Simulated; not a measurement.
# A scaling study of G0W0 on NaHO (Cmcm)

Wanted: scaling of time and memory of G0W0 for NaHO (Cmcm), at one physical accuracy.

Program: an electronic-structure code. Level of theory: G0W0 on LDA, plane waves, PAW. Results are calculated unless marked as measured.

## Step 1: Set-up

The structure is orthorhombic, space group Cmcm (No. 63). Conventional cell: a = 3.369 Å, b = 10.903 Å, c = 3.353 Å, α = 90.00°, β = 90.00°, γ = 90.00°. Na has 5 O at 2.28 to 2.40 Å nearest. H has 1 O at 0.97 Å nearest. Nearest to O lie 1 H at 0.97 Å and 5 Na at 2.28 to 2.40 Å. Farther neighbours and most contacts between anions are not listed.

The cell and positions are those that the Materials Project relaxed with its own functionals (PBE, PBE+U or r2SCAN), kept fixed. The default PAW set here is soft_2. Its files were made with PBE.

## Step 2: 6 atoms (1×1×1 cells), 4×4×4 mesh

Now the one-shot GW correction: screening in the RPA, then the self-energy of the levels asked for.

File input.yaml:

```yaml
crystal:
  lattice:
    - [1.6842936936, -5.4512584206, 0.0]
    - [1.6842936936, 5.4512584206, 0.0]
    - [0.0, 0.0, 3.3531446]
  atoms:
    - { symbol: Na, position: [0.339311, 0.660689, 0.25] }
    - { symbol: Na, position: [0.660689, 0.339311, 0.75] }
    - { symbol: H, position: [0.04195634, 0.95804366, 0.25] }
    - { symbol: H, position: [0.95804366, 0.04195634, 0.75] }
    - { symbol: O, position: [0.86952565, 0.13047435, 0.75] }
    - { symbol: O, position: [0.13047435, 0.86952565, 0.25] }
kpoints:
  mp_grid: { grid: [4, 4, 4] }
hamiltonian:
  xc: lda
scf:
  occupations: { method: fixed }
gw:
  n_empty_bands: 64
  ecut_chi: 60.0
  qp_bands: [v1, c1]
  qp_kpoints: band_edges
  screening: { model: contour_deformation }
```

The run is started by

```bash
> dft run input.yaml --threads 16 --pin off --max-ram 36864MiB --backend cpu --events-out ev --progress --plain --runs-dir out
```

Numbers of over 12 decimals in the logs are rounded to 6 here.

Output:

```text
Engine: dft, aarch64-unknown-linux-gnu
Pseudopotentials: kind: paw
Pseudopotential: Na, paw, valence charge 9, recommended cutoff 420 eV (normal), Na.paw
Pseudopotential: H, paw, valence charge 1, recommended cutoff 420 eV (normal), H.paw
Pseudopotential: O, paw, valence charge 6, recommended cutoff 420 eV (normal), O.paw
Functional definition: SPW92
  exchange = slater_x
  correlation = pw_c
Crystal: 6 atoms, lattice volume = 61.574 Å³
Basis set: ecut = 420 eV, 1217 PW (Γ)
Bands: 22, of which v1, the nominal top of the filled ones, is band 16 counted from 1 (15 counted from 0)
Symmetry: 8 space group operations
Space group: Cmcm (ITA 63), of the structure as read, at distance tolerance 3.9e-5 Å
k-points: 21 of 64
Non-local potential: Na, projectors of the file, l = 0: 3, l = 1: 2, l = 2: 1
Non-local potential: H, projectors of the file, l = 0: 2, l = 1: 1
Non-local potential: O, projectors of the file, l = 0: 2, l = 1: 2, l = 2: 1
PAW form: soft (Blöchl's): semilocal exchange-correlation on the pseudo side does not see the compensation charge
PAW frozen core: Na, regenerated for the run's functional, and the local potential with it (the file was generated under x = pbe(κ = 0.804, μ = 0.219515), c = pbe(β = 0.066725))
PAW frozen core: O, regenerated for the run's functional, and the local potential with it (the file was generated under x = pbe(κ = 0.804, μ = 0.219515), c = pbe(β = 0.066725))
PAW one-centre angular grid: Na, 110 points (default); XC on 64 Gauss nodes
PAW one-centre angular grid: H, 110 points (default); XC on 64 Gauss nodes
PAW one-centre angular grid: O, 110 points (default); XC on 64 Gauss nodes
Initial density: superposition of atomic densities (neutral atoms: chi_scale 0, normalization atom), corrected by the library's trained network
Initial wavefunctions: pseudopotential atomic-orbital guess
Functional: x = slater, c = lda
SCF iter   1: F=—  HF=-4078.049854 eV  |F-HF|=—  |Δ(HF+E_count)|=         —  Δρ=1.44e-2  dr2=1.03e-1  ethr=1.77e-3  ⟨swp⟩=4.2  Hψ=1784  notcnv=0  defer=73
preconditioner: auto → none  [insulator: Δε(μ)=2.733 eV  Ē_g=21.428 eV  n_scr=14 (ndim 8)  ℏωp=25.0 eV  f_vac=0.099  ε∞_Penn≈2.4]
SCF iter   2: F=—  HF=-4078.018017 eV  |F-HF|=—  |Δ(HF+E_count)|=   3.18e-2  Δρ=7.93e-3  dr2=2.21e-2  ethr=3.23e-4  ⟨swp⟩=2.0  Hψ=812  notcnv=0  defer=82
SCF iter   3: F=—  HF=-4078.011851 eV  |F-HF|=—  |Δ(HF+E_count)|=   6.17e-3  Δρ=2.23e-3  dr2=2.56e-3  ethr=6.92e-5  ⟨swp⟩=2.0  Hψ=640  notcnv=0  defer=84
SCF iter   4: F=—  HF=-4078.011123 eV  |F-HF|=—  |Δ(HF+E_count)|=   7.28e-4  Δρ=7.62e-4  dr2=2.05e-4  ethr=7.99e-6  ⟨swp⟩=2.0  Hψ=549  notcnv=0  defer=83
SCF iter   5: F=—  HF=-4078.011055 eV  |F-HF|=—  |Δ(HF+E_count)|=   6.83e-5  Δρ=1.11e-4  dr2=6.26e-6  ethr=6.39e-7  ⟨swp⟩=2.3  Hψ=540  notcnv=0  defer=33
SCF iter   6: F=—  HF=-4078.011053 eV  |F-HF|=—  |Δ(HF+E_count)|=   1.66e-6  Δρ=2.32e-5  dr2=1.51e-7  ethr=1.96e-8  ⟨swp⟩=3.0  Hψ=758  notcnv=0  defer=32
SCF iter   7: F=-4078.011053 eV  HF=-4078.011053 eV  |F-HF|=2.87e-10  |Δ(HF+E_count)|=   1.51e-8  Δρ=2.32e-6  dr2=1.59e-9  ethr=3.13e-10  ⟨swp⟩=7.1  Hψ=1516  notcnv=0
SCF 1 converged in 7 iterations: F = -4078.011053 eV  dr2 = 1.59e-9
[...]
NSCF: frozen V_eff on 21 k-points
G₀W₀ screening: q 1/21
[... further progress lines ...]
NSCF: frozen V_eff on 1 k-points
NSCF: frozen V_eff on 1 k-points
SCF converged after 7 iterations
Free energy (F): -4078.011053 eV
Harris-Foulkes:  -4078.011053 eV  (|F-HF|=2.87e-10)
Internal energy: -4078.011053 eV  (E = F + TS)
E sigma→0 (E₀):  -4078.011053 eV
Fermi energy:    1.807785 eV
--- Per-component energies (eV) ---
  E_band       = -476.862405
  E_kinetic    = 619.625551
  E_local      = -3310.406845  (includes V_loc(G=0)·N_el)
  E_nonlocal   = 337.244205
  E_hartree    = 1171.142164
  E_xc         = -239.721780
  E_vxc        = -309.836094  (∫ρ·V_xc dr)
  E_paw        = -784.983273  (= ΣΔE_a)
  E_vpaw       = -155.777715  (= ΣTr[D̂ρ^β])
  E_aug_tail   = 0.002774  (compensation charges beyond the density's cutoff)
  E_ewald      = -1871.389472
  E_core_change = 0.475623  (= ΣΔE_core)
  E_smearing   = -0.000000  (= −TS)
  E_closure    = -0.000000  (closes the sum)
  Σ components = -4078.011053   (vs F -4078.011053, Δ=0.00e0)
--- Band table (eV; the first three rows and the last of 21) ---
  k-point 0: bands = [... 12 lower, 1.3236, 1.5432, 1.6020, 1.8078, 4.7054, 10.3495, 10.5142, 12.6945, ... 2 higher]
  k-point 1: bands = [... 12 lower, 0.6127, 0.7529, 1.5601, 1.5996, 6.0876, 10.6280, 10.7040, 12.3373, ... 2 higher]
  k-point 2: bands = [... 12 lower, 0.0091, 0.0091, 1.5872, 1.5872, 8.3803, 8.3803, 11.4015, 11.4015, ... 2 higher]
  k-point 20: bands = [... 12 lower, 0.3519, 0.3519, 1.5883, 1.5883, 8.0600, 8.0600, 11.3715, 11.3715, ... 2 higher]
--- G₀W₀: contour deformation, 6 samples at zero and on the imaginary axis and 2 off it, 64 q-points, 64 empty bands' worth ---
  eigenvalues of the whole cell's RPA ε∞ on this k-mesh (on a slab, of 1 + 4πα/V) = 2.3025, 2.4146, 2.6009; static W/v taken at q = 0 is 0.402204
  gw.qp_kpoints: band_edges: 13 of 21 stored k-points solved, in 1 pass; an edge of the gap read off the rows below is read off those points alone
    valence top: of the k-points left out ik 4 came nearest to being solved in a further pass, in band 16 (counted from 1, as in the quasiparticle table): it holds the edge there only if its correction is more favourable than any solved in that band by at least 0.597 eV; those differ by 0.077 eV
    conduction bottom: of the k-points left out ik 4 came nearest to being solved in a further pass, in band 17 (counted from 1, as in the quasiparticle table): it holds the edge there only if its correction is more favourable than any solved in that band by at least 2.340 eV; those differ by 0.408 eV
    ik  band        ε_KS         Σx   Σc(E_QP)       V_xc       Z   E_QP_lin       E_QP  E_QP is
     0    16      1.8078   -26.0923     4.5904   -20.3310  0.7625     0.6074     0.6370  root
     0    17      4.7054    -6.2669    -3.1412   -10.8698  0.8455     6.1997     6.1670  root
     1    16      1.5996   -25.9130     4.6881   -19.9768  0.7597     0.3154     0.3515  root
     1    17      6.0876    -7.9970    -2.9396   -12.5315  0.8299     7.7277     7.6825  root
     2    16      1.5872   -25.7905     4.6845   -19.8651  0.7593     0.3106     0.3462  root
     2    17      8.3803    -7.3203    -3.4010   -12.4872  0.8128    10.2335    10.1462  root
     3    16      1.7635   -26.0113     4.6105   -20.2196  0.7618     0.5518     0.5823  root
     3    17      6.0989    -7.9223    -3.0365   -12.5978  0.8304     7.7860     7.7379  root
     6    16      1.7105   -25.9213     4.6301   -20.0986  0.7610     0.4863     0.5179  root
     6    17      7.9756    -7.2041    -3.6795   -12.7535  0.8216     9.9298     9.8454  root
     9    16      1.7104   -25.9214     4.6301   -20.0987  0.7610     0.4863     0.5178  root
     9    17      7.9287    -6.5963    -3.6542   -12.0446  0.8256     9.7966     9.7228  root
    12    16      1.6801   -25.9270     4.6222   -20.1029  0.7612     0.4461     0.4782  root
    12    17      6.5452    -7.4733    -3.1716   -12.3386  0.8276     8.2950     8.2389  root
[...]
18    17      5.8658    -6.9242    -3.2072   -11.7909  0.8334     7.5754     7.5253  root
    19    16      1.7225   -26.0346     4.6717   -20.1440  0.7605     0.4701     0.5036  root
    19    17      6.6767    -7.1866    -3.2199   -12.1000  0.8270     8.4283     8.3702  root
    20    16      1.5883   -25.7966     4.6843   -19.8717  0.7593     0.3121     0.3477  root
    20    17      8.0600    -5.7649    -3.4871   -10.8890  0.8280     9.7575     9.6970  root
```

It took 6.1 s on 16 threads of Arm Neoverse V1, shared host; peak memory 0.56 GiB; 74 s of CPU time.

This step gave:

* bands summed: 80
* RPA ε∞ on this mesh (eigenvalues): 2.302, 2.415, 2.601
* plane waves in the screening matrix: 69
* q-points in the mesh: 64
* G0W0 gap on the mesh: 5.530 eV
* k of the valence top: 0, 0, 0
* k of the conduction bottom: 0, 0, 0
* starting gap on the mesh: 2.898 eV
* Z at the valence top: 0.7625
* Z at the conduction bottom: 0.8455
* least direct G0W0 gap on the computed points: 5.530 eV

The gap on the mesh goes from 2.90 eV to 5.53 eV, a correction of +2.63 eV. Between the two edge states, bare exchange in place of the xc potential would open the gap by 10.36 eV, and correlation takes back 7.73 eV.

## Step 3: No symmetry, 4×4×4 mesh

Changes to input.yaml since step 2:

```diff
@@ -12,2 +12,3 @@
     - { symbol: O, position: [0.13047435, 0.86952565, 0.25] }
+  symmetry: { detect: false }
 kpoints:
```

Output:

```text
[...]
Crystal: 6 atoms, lattice volume = 61.574 Å³
Basis set: ecut = 420 eV, 1217 PW (Γ)
Bands: 22, of which v1, the nominal top of the filled ones, is band 16 counted from 1 (15 counted from 0)
Symmetry: 1 space group operations
k-points: 36 of 64 (time reversal used)
[...]
3    17      6.0989    -7.9223    -3.0365   -12.5978  0.8304     7.7860     7.7379  root
[...]
34    16      1.7225   -26.0347     4.6717   -20.1440  0.7605     0.4701     0.5036  root
    34    17      6.6767    -7.1866    -3.2199   -12.1000  0.8270     8.4283     8.3702  root
    35    16      1.5883   -25.7966     4.6843   -19.8717  0.7593     0.3121     0.3477  root
    35    17      8.0600    -5.7649    -3.4871   -10.8890  0.8280     9.7575     9.6970  root
[key lines of the parts left out:]
SCF converged after 7 iterations
Free energy (F): -4078.011053 eV
Fermi energy:    1.807782 eV
```

Elapsed: 17 s, on 16 threads; peak memory 0.8 GiB; 3.6 min of CPU time.

This step gave:

* bands summed: 80
* RPA ε∞ on this mesh (eigenvalues): 2.302, 2.415, 2.601
* plane waves in the screening matrix: 69
* G0W0 gap on the mesh: 5.530 eV
* k of the valence top: 0, 0, 0
* k of the conduction bottom: 0, 0, 0
* starting gap on the mesh: 2.898 eV
* least direct G0W0 gap on the computed points: 5.530 eV

Against the run with 4×4×4 mesh, 64 empty bands, screening to 60 eV, the gap moves by +0.000 eV.

## Step 4: 1 thread, 4×4×4 mesh

Changes to input.yaml since step 3:

```diff
@@ -12,3 +12,2 @@
     - { symbol: O, position: [0.13047435, 0.86952565, 0.25] }
-  symmetry: { detect: false }
 kpoints:
```

The run is started by

```bash
> dft run input.yaml --threads 1 --pin off --max-ram 36864MiB --backend cpu --events-out ev --progress --plain --runs-dir out
```

Output:

```text
[...]
Crystal: 6 atoms, lattice volume = 61.574 Å³
Basis set: ecut = 420 eV, 1217 PW (Γ)
Bands: 22, of which v1, the nominal top of the filled ones, is band 16 counted from 1 (15 counted from 0)
Symmetry: 8 space group operations
[...]
k-points: 21 of 64
[...]
3    17      6.0989    -7.9223    -3.0365   -12.5978  0.8304     7.7860     7.7379  root
[...]
19    16      1.7225   -26.0346     4.6717   -20.1440  0.7605     0.4701     0.5036  root
    19    17      6.6767    -7.1866    -3.2199   -12.1000  0.8270     8.4283     8.3702  root
    20    16      1.5883   -25.7966     4.6843   -19.8717  0.7593     0.3121     0.3477  root
    20    17      8.0600    -5.7649    -3.4871   -10.8890  0.8280     9.7575     9.6970  root
[key lines of the parts left out:]
SCF converged after 7 iterations
Free energy (F): -4078.011053 eV
Fermi energy:    1.807785 eV
```

Run time: 49 s. Hardware: 1 thread; peak memory 0.32 GiB.

This step gave:

```yaml
bands_summed: 80
rpa_eps_infinity_on_this_mesh_eigenvalues: 2.302, 2.415, 2.601
plane_waves_in_the_screening_matrix: 69
g0w0_gap_on_the_mesh: 5.530 eV
k_of_the_valence_top: 0, 0, 0
k_of_the_conduction_bottom: 0, 0, 0
starting_gap_on_the_mesh: 2.898 eV
least_direct_g0w0_gap_on_the_computed_points: 5.530 eV
```

Against the run with 4×4×4 mesh, 64 empty bands, screening to 60 eV, the gap moves by +0.000 eV.

## Step 5: 2 threads, 4×4×4 mesh

input.yaml is that of step 4.

The run is started by

```bash
> dft run input.yaml --threads 2 --pin off --max-ram 36864MiB --backend cpu --events-out ev --progress --plain --runs-dir out
```

Output:

```text
[...]
Crystal: 6 atoms, lattice volume = 61.574 Å³
Basis set: ecut = 420 eV, 1217 PW (Γ)
Bands: 22, of which v1, the nominal top of the filled ones, is band 16 counted from 1 (15 counted from 0)
Symmetry: 8 space group operations
[...]
k-points: 21 of 64
[...]
3    17      6.0989    -7.9223    -3.0365   -12.5978  0.8304     7.7860     7.7379  root
[...]
19    16      1.7225   -26.0346     4.6717   -20.1440  0.7605     0.4701     0.5036  root
    19    17      6.6767    -7.1866    -3.2199   -12.1000  0.8270     8.4283     8.3702  root
    20    16      1.5883   -25.7966     4.6843   -19.8717  0.7593     0.3121     0.3477  root
    20    17      8.0600    -5.7649    -3.4871   -10.8890  0.8280     9.7575     9.6970  root
[key lines of the parts left out:]
SCF converged after 7 iterations
Free energy (F): -4078.011053 eV
Fermi energy:    1.807785 eV
```

Elapsed: 26 s, on 2 threads; peak memory 0.32 GiB; 50 s of CPU time.

(Unchanged from step 4.)

Against the run with 4×4×4 mesh, 64 empty bands, screening to 60 eV, the gap moves by +0.000 eV.

## Step 6: 4 threads, 4×4×4 mesh

input.yaml is that of step 5.

The run is started by

```bash
> dft run input.yaml --threads 4 --pin off --max-ram 36864MiB --backend cpu --events-out ev --progress --plain --runs-dir out
```

Output:

```text
[...]
Crystal: 6 atoms, lattice volume = 61.574 Å³
Basis set: ecut = 420 eV, 1217 PW (Γ)
Bands: 22, of which v1, the nominal top of the filled ones, is band 16 counted from 1 (15 counted from 0)
Symmetry: 8 space group operations
[...]
k-points: 21 of 64
[...]
3    17      6.0989    -7.9223    -3.0365   -12.5978  0.8304     7.7860     7.7379  root
[...]
19    16      1.7225   -26.0346     4.6717   -20.1440  0.7605     0.4701     0.5036  root
    19    17      6.6767    -7.1866    -3.2199   -12.1000  0.8270     8.4283     8.3702  root
    20    16      1.5883   -25.7966     4.6843   -19.8717  0.7593     0.3121     0.3477  root
    20    17      8.0600    -5.7649    -3.4871   -10.8890  0.8280     9.7575     9.6970  root
[key lines of the parts left out:]
SCF converged after 7 iterations
Free energy (F): -4078.011053 eV
Fermi energy:    1.807785 eV
```

The job ended after 14 s (4 threads; peak memory 0.34 GiB; 52 s of CPU time).

Numbers from this step:

* bands summed: 80
* RPA ε∞ on this mesh (eigenvalues): 2.302, 2.415, 2.601
* plane waves in the screening matrix: 69
* G0W0 gap on the mesh: 5.530 eV
* k of the valence top: 0, 0, 0
* k of the conduction bottom: 0, 0, 0
* starting gap on the mesh: 2.898 eV
* least direct G0W0 gap on the computed points: 5.530 eV

Against the run with 4×4×4 mesh, 64 empty bands, screening to 60 eV, the gap moves by +0.000 eV.

## Step 7: 8 threads, 4×4×4 mesh

input.yaml is that of step 6.

The run is started by

```bash
> dft run input.yaml --threads 8 --pin off --max-ram 36864MiB --backend cpu --events-out ev --progress --plain --runs-dir out
```

Output:

```text
[...]
Crystal: 6 atoms, lattice volume = 61.574 Å³
Basis set: ecut = 420 eV, 1217 PW (Γ)
Bands: 22, of which v1, the nominal top of the filled ones, is band 16 counted from 1 (15 counted from 0)
Symmetry: 8 space group operations
[...]
k-points: 21 of 64
[...]
3    17      6.0989    -7.9223    -3.0365   -12.5978  0.8304     7.7860     7.7379  root
[...]
19    16      1.7225   -26.0346     4.6717   -20.1440  0.7605     0.4701     0.5036  root
    19    17      6.6767    -7.1866    -3.2199   -12.1000  0.8270     8.4283     8.3702  root
    20    16      1.5883   -25.7966     4.6843   -19.8717  0.7593     0.3121     0.3477  root
    20    17      8.0600    -5.7649    -3.4871   -10.8890  0.8280     9.7575     9.6970  root
[key lines of the parts left out:]
SCF converged after 7 iterations
Free energy (F): -4078.011053 eV
Fermi energy:    1.807785 eV
```

Wall time 8.6 s (8 threads); peak memory 0.41 GiB.

Numbers from this step:

* bands summed: 80
* RPA ε∞ on this mesh (eigenvalues): 2.302, 2.415, 2.601
* plane waves in the screening matrix: 69
* G0W0 gap on the mesh: 5.530 eV
* k of the valence top: 0, 0, 0
* k of the conduction bottom: 0, 0, 0
* starting gap on the mesh: 2.898 eV
* least direct G0W0 gap on the computed points: 5.530 eV

Against the run with 4×4×4 mesh, 64 empty bands, screening to 60 eV, the gap moves by +0.000 eV.

## Step 8: 12 atoms (1×1×2 cells), 4×4×2 mesh

File input.yaml:

```yaml
crystal:
  lattice:
    - [1.6842936936, -5.4512584206, 0.0]
    - [1.6842936936, 5.4512584206, 0.0]
    - [0.0, 0.0, 6.7062892]
  atoms:
    - { symbol: Na, position: [0.339311, 0.660689, 0.125] }
    - { symbol: Na, position: [0.660689, 0.339311, 0.375] }
    - { symbol: H, position: [0.04195634, 0.95804366, 0.125] }
    - { symbol: H, position: [0.95804366, 0.04195634, 0.375] }
    - { symbol: O, position: [0.86952565, 0.13047435, 0.375] }
    - { symbol: O, position: [0.13047435, 0.86952565, 0.125] }
    - { symbol: Na, position: [0.339311, 0.660689, 0.625] }
    - { symbol: Na, position: [0.660689, 0.339311, 0.875] }
    - { symbol: H, position: [0.04195634, 0.95804366, 0.625] }
    - { symbol: H, position: [0.95804366, 0.04195634, 0.875] }
    - { symbol: O, position: [0.86952565, 0.13047435, 0.875] }
    - { symbol: O, position: [0.13047435, 0.86952565, 0.625] }
kpoints:
  mp_grid: { grid: [4, 4, 2] }
hamiltonian:
  xc: lda
scf:
  occupations: { method: fixed }
gw:
  n_empty_bands: 128
  ecut_chi: 60.0
  qp_bands: [v1, c1]
  qp_kpoints: band_edges
  screening: { model: contour_deformation }
```

The run is started by

```bash
> dft run input.yaml --threads 16 --pin off --max-ram 36864MiB --backend cpu --events-out ev --progress --plain --runs-dir out
```

Output:

```text
[...]
Crystal: 12 atoms, lattice volume = 123.148 Å³
Basis set: ecut = 420 eV, 2425 PW (Γ)
Bands: 44, of which v1, the nominal top of the filled ones, is band 32 counted from 1 (31 counted from 0)
Symmetry: 16 space group operations
[...]
k-points: 14 of 32
[...]
4    33      7.9756    -7.2041    -3.6791   -12.7535  0.8216     9.9304     9.8458  root
[...]
12    32      1.7763   -26.1472     4.6593   -20.2755  0.7612     0.5312     0.5639  root
    12    33      5.8658    -6.9243    -3.2068   -11.7909  0.8334     7.5758     7.5257  root
    13    32      1.7225   -26.0346     4.6721   -20.1440  0.7605     0.4705     0.5039  root
    13    33      6.6767    -7.1866    -3.2195   -12.1000  0.8270     8.4287     8.3707  root
[key lines of the parts left out:]
SCF converged after 7 iterations
Free energy (F): -8156.022107 eV
Fermi energy:    1.807809 eV
```

Run time: 14 s. Hardware: 16 threads; peak memory 1.3 GiB.

This step gave:

| Property | Result |
| --- | --- |
| bands summed | 160 |
| RPA ε∞ on this mesh (eigenvalues) | 2.302, 2.415, 2.601 |
| plane waves in the screening matrix | 137 |
| G0W0 gap on the mesh | 5.530 eV |
| k of the valence top | 0, 0, 0 |
| k of the conduction bottom | 0, 0, 0 |
| starting gap on the mesh | 2.898 eV |
| least direct G0W0 gap on the computed points | 5.530 eV |

The gap on the mesh goes from 2.90 eV to 5.53 eV, a correction of +2.63 eV. Between the two edge states, bare exchange in place of the xc potential would open the gap by 10.36 eV, and correlation takes back 7.73 eV.

(Part 1 of 2 ends here.)

[Paths, hosts, dates, memory and timing lines, banners, echoed tables and standing remarks are left out of the program output.]

[Logs are printed without paths, hosts, clocks, repeated set-up lines and the standing remarks that a program may print on its own settings, such as how far it seeks lower states.]

[Runs of the session that timed out or met a known fault of the program may be left out.]

[Cells called generated may have been cut or substituted from an entry of the Crystallography Open Database or the Materials Project.]

[Hosts, paths, dates, database ids (printed as entryN), source tags and the programs' standing remarks are cut or masked in the printed files.]
